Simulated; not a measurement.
# BAs: second-harmonic generation and kin

Aim: the second-order susceptibility of BAs, which has no centre of inversion.

Main program and level: unnamed code; DFT, PBE, plane-wave PAW, default files, scalar-relativistic, independent-particle optical response without local fields.

## 1. Starting point

The structure is cubic, space group F-43m (No. 216). The conventional cell has a = 4.777 Å, b = 4.777 Å, c = 4.777 Å, α = 90.00°, β = 90.00°, γ = 90.00°. Nearest to As lie 4 B at 2.07 Å. Nearest to B lie 4 As at 2.07 Å. Farther neighbours are not listed.

## 2. Ground state and bands

First the ground state: is it a metal or has it a gap?

This step: DFT, PBE, plane-wave PAW, default files, scalar-relativistic, ground state.

input.yaml

```yaml
crystal:
  lattice:
    - [0.0, 2.3885, 2.3885]
    - [2.3885, 0.0, 2.3885]
    - [2.3885, 2.3885, 0.0]
  atoms:
    - { symbol: As, position: [0.75, 0.75, 0.75] }
    - { symbol: B, position: [0.0, 0.0, 0.0] }
kpoints:
  mp_grid: { grid: [8, 8, 8] }
  band_path:
    path:
      - [[0.0, 0.0, 0.0], [0.5, 0.0, 0.5], [0.5, 0.25, 0.75], [0.375, 0.375, 0.75], [0.0, 0.0, 0.0], [0.5, 0.5, 0.5], [0.625, 0.25, 0.625], [0.5, 0.25, 0.75], [0.5, 0.5, 0.5], [0.375, 0.375, 0.75]]
      - [[0.625, 0.25, 0.625], [0.5, 0.0, 0.5]]
    npoints: 7
scf:
  occupations: { method: fermi_dirac, width: 0.05 }
  n_extra_bands: 6
hamiltonian:
  xc: pbe
  pseudopotentials: { kind: paw }
output:
  forces: true
  stress: true
  populations: true
  write_bands: true
  write_density: true
  write_potential: true
  elf: true
  volumetric_format: npy
```

The run is started by

```sh
dft run input.yaml --threads 4 --pin off --max-ram 8192MiB --backend cpu --events-out ev --progress --plain --runs-dir out
```

Numbers of over 12 decimals in the logs are rounded to 6 here.

The log of the run:

```text
[...]
Crystal: 2 atoms, lattice volume = 27.252 Å³
Basis set: ecut = 420 eV, 531 PW (Γ), exchange–correlation on 48×48×48 points (8 copies of the dense FFT grid, shifted against one another)
Bands: 15, of which v1, the nominal top of the filled ones, is band 9 counted from 1 (8 counted from 0)
[...]
Space group: F-43m (ITA 216), of the structure as read, at distance tolerance 3.0e-5 Å
k-points: 29 of 512 (time reversal used)
[...]
preconditioner: auto → none  [insulator: Δε(μ)=1.198 eV  Ē_g=14.631 eV  σ=0.050 eV  W_gap=1.00  n_scr=8 (ndim 8)  ℏωp=20.1 eV  f_vac=0.001  D(μ)=0.00/eV (n_scr^D=0)  ε∞_Penn≈2.9]
[...]
SCF 1 converged in 6 iterations: F = -5012.098095 eV  dr2 = 3.00e-8
[...]
SCF converged after 6 iterations
Free energy (F): -5012.098095 eV
[...]
Fermi energy:    11.707808 eV
[...]
```

It took 1.2 s on 4 threads of Arm Neoverse V2, shared host; peak memory 0.29 GiB.

Read-outs, printed or worked out from the files:

```
free energy                  : -5012.0981 eV
Fermi energy                 : 11.71 eV
gap by band count            : 1.197 eV
electrons                    : 18
symmetry operations          : 24
pressure                     : 2.770 GPa
volume                       : 27.25 Å³
gap on the path              : 1.205 eV
least direct gap on the path : 3.281 eV
```

There is a gap, 1.21 eV on the path. The cell is left with a pressure of 2.8 GPa, as it stands unrelaxed at this level.

## 3. Spectrum

With the density converged, the vertical transitions are summed over the zone.

This step: DFT, PBE, plane-wave PAW, default files, scalar-relativistic, independent-particle optical response without local fields.

input.yaml, the sections that differ from step 2:

```yaml
kpoints:
  mp_grid: { grid: [8, 8, 8] }
scf:
  occupations: { method: fixed }
output:
  optics:
    e_range: [0, 20]
    de: 0.05
    sigma: 0.1
    nscf_kmesh: { grid: [12, 12, 12] }
    bands: { spectra_wanted_up_to: 20 }
# crystal, hamiltonian: as in step 2
```

The log of the run:

```text
[...]
Crystal: 2 atoms, lattice volume = 27.252 Å³
Basis set: ecut = 420 eV, 531 PW (Γ)
Bands: 13, of which v1, the nominal top of the filled ones, is band 9 counted from 1 (8 counted from 0)
Symmetry: 24 space group operations
[...]
k-points: 29 of 512 (time reversal used)
[...]
SCF iter   1: F=—  HF=-5012.098032 eV  |F-HF|=—  |Δ(HF+E_count)|=         —  Δρ=8.04e-4  dr2=1.04e-4  ethr=1.77e-3  ⟨swp⟩=4.3  Hψ=1883  notcnv=0  defer=37
[...]
SCF iter   8: F=-5012.098094 eV  HF=-5012.098094 eV  |F-HF|=5.46e-12  |Δ(HF+E_count)|=  5.09e-11  Δρ=1.10e-7  dr2=4.41e-12  ethr=1.00e-12  ⟨swp⟩=4.1  Hψ=1407  notcnv=0
SCF 1 converged in 8 iterations: F = -5012.098094 eV  dr2 = 4.41e-12
[...]
NSCF: frozen V_eff on 72 k-points
[...]
output.optics: what the bands over the 25 summed would add to eps1, eps2 and the energy-loss function is held between a lower and an upper bound (6 Lanczos steps). eps1, eps2 and their loss function (loss_summed_bands) are given on every row as the summed bands alone make them. Along an axis, on a row where the two bounds hold the loss function to about 1 % of the greater of itself and 0.5 % of |1/eps|, its cell (loss_completed) is given, with the completed eps1 and eps2 that it is formed of (a cell that is left empty reads nan in the table and null in the record). The two bounds hold it so along every axis on all 401 rows up to 20.000 eV. [rest of the remark cut]
SCF converged after 8 iterations
Free energy (F): -5012.098094 eV
[...]
Internal energy: -5012.098094 eV  (E = F + TS)
E sigma→0 (E₀):  -5012.098094 eV
Fermi energy:    11.126702 eV
[...]
--- Band table (eV; the first three rows and the last of 29) ---
  k-point 0: bands = [... 5 lower, -4.2770, 11.1267, 11.1267, 11.1267, 14.4073, 14.4073, 14.4073, 15.8003]
  k-point 1: bands = [... 5 lower, -4.0209, 9.1629, 10.6890, 10.6890, 14.5218, 14.9846, 14.9846, 17.0810]
  k-point 2: bands = [... 5 lower, -3.2753, 6.1921, 9.9790, 9.9790, 14.1913, 15.7861, 15.7861, 19.0311]
  k-point 28: bands = [... 5 lower, 0.0641, 3.0745, 5.6456, 5.9402, 16.3925, 17.0683, 17.9428, 18.1741]
```

It took 5.5 s on 4 threads; peak memory 0.59 GiB; 20 s of CPU time.

Read-outs, printed or worked out from the files:

```
electronic dielectric constant ε∞, mean over x, y and z (by symmetry where fewer were run)                                                          : 10.10
absorption onset, first axis (α over 10⁴ cm⁻¹, or the direct gap if that lies higher)                                                               : 3.281 eV
main peak of Im epsilon, first axis                                                                                                                 : 5.589 eV
photocurrent from vertical transitions in a film 500 nm thick on a perfect mirror (two passes), AM1.5G, no front reflection, all carriers collected : 0.8648 mA/cm²
least direct gap on the mesh                                                                                                                        : 3.281 eV
bands summed                                                                                                                                        : 25
spectra valid up to                                                                                                                                 : 30.98 eV
program's estimate of the k-sum error in Im epsilon                                                                                                 : 0.19 %
electrons in the f-sum                                                                                                                              : 8.542
```

The Im ε, any direction has structure finer than the step of the table below, so its rows give means over 0.5 eV, whole bins alone (the curve runs from 0 to 20 eV). Peaks (eV: height): 5.60: 48.4.

Im ε, any direction against photon energy; means over each step:

```csv
photon energy (eV),"Im ε, any direction"
2.5,0
3.0,0.0618
3.5,3.71
4.0,8.68
4.5,14.6
5.0,18.0
5.5,34.8
6.0,20.7
6.5,14.8
7.0,11.5
7.5,8.54
8.0,5.98
8.5,4.47
9.0,3.44
9.5,2.74
10.0,2.22
10.5,1.75
11.0,1.85
11.5,1.59
12.0,1.33
12.5,1.24
13.0,1.17
13.5,1.01
14.0,0.881
14.5,0.797
15.0,0.741
15.5,0.641
16.0,0.531
16.5,0.506
17.0,0.496
17.5,0.444
18.0,0.410
18.5,0.400
19.0,0.384
19.5,0.355
```

## 4. Second-order susceptibility

The static χ(2) follows from first-order wave functions by the 2n+1 theorem, local fields included.

This step: DFT, PBE, plane-wave PAW, default files, scalar-relativistic, static second-order response by perturbation theory.

input.yaml, the sections that differ from step 3:

```yaml
dielectric:
  raman: true
# crystal, kpoints, scf, hamiltonian: as in step 3
# output: removed
```

The log of the run:

```text
[...]
Crystal: 2 atoms, lattice volume = 27.252 Å³
Basis set: ecut = 420 eV, 531 PW (Γ), exchange–correlation on 48×48×48 points (8 copies of the dense FFT grid, shifted against one another)
Bands: 13, of which v1, the nominal top of the filled ones, is band 9 counted from 1 (8 counted from 0)
[...]
k-points: 95 of 512 (irreducible under 4 space group operations, time reversal used)
[...]
SCF 1 converged in 7 iterations: F = -5012.098095 eV  dr2 = 8.20e-11
[...]
DFPT response loops at Γ: preconditioner auto → none (the input reference at scf.mixing.eps_inf says where Resta's filter doesn't serve); β = 0.50; Broyden in place of MSR1
[...]
Bands: 10, of which v1, the nominal top of the filled ones, is band 9 counted from 1 (8 counted from 0)
k-points: 110
[...]
SCF 1 converged in 5 iterations: F = -5012.099700 eV  dr2 = 7.04e-11
[...]
SCF converged after 7 iterations
Free energy (F): -5012.098095 eV
[...]
Fermi energy:    11.126702 eV
[...]
ε∞ (high-frequency dielectric tensor):
[...]
solved inside a basis spanned on kpoints, on 10×10×10 k-points transformed towards the longest dipole: ε∞ is read to err by 3.2e-2, Z* by 1.5e-2 e (field_mesh: kpoints solves on kpoints); Z* is corrected for what the basis lacks
[...]
```

Run time: 45 s. Hardware: 4 threads; peak memory 0.81 GiB; 2.8 min of CPU time.

This step gave:

```
largest chi(2) component at low energy : 34.53 pm/V
```

Static second-order susceptibility; symmetry ties some of these components together. Chi2, by row:

```csv
component,χ(2) (pm/V),d (pm/V)
xyz,34.53,17.27
```

## 5. What came out

```yaml
gap_on_the_path: 1.21 eV
least_direct_gap_on_the_path: 3.28 eV
electronic_dielectric_constant_eps_infinity_mean_over_x_y_and_z_by_symmetry_where_fewer_were_run_independent_particles: 10.1
absorption_onset_first_axis_alpha_over_1e4_cm_minus1_or_the_direct_gap_if_that_lies_higher: 3.28 eV
main_peak_of_im_epsilon_first_axis: 5.59 eV
photocurrent_from_vertical_transitions_in_a_film_500_nm_thick_on_a_perfect_mirror_two_passes_am1p5g_no_front_reflection_all_carriers_collected: 0.865 mA/cm²
largest_chi_2_component_at_low_energy_second_order_susceptibility: 34.5 pm/V
```

**Reading.** The largest component at low energy is 34.5 pm/V. In the base spectrum excitons and phonon-assisted transitions are missing, and so are local fields; PBE gaps are as a rule too small, which pulls the onset down and ε∞ up. In the base run ε includes the program's bounded estimate of what the bands above those summed add.

[Logs are printed without paths, hosts, clocks, repeated set-up lines and the standing remarks that a program may print on its own settings, such as how far it seeks lower states.]

[Hosts, paths, dates, database ids (printed as entryN), source tags and the programs' standing remarks are cut or masked in the printed files.]
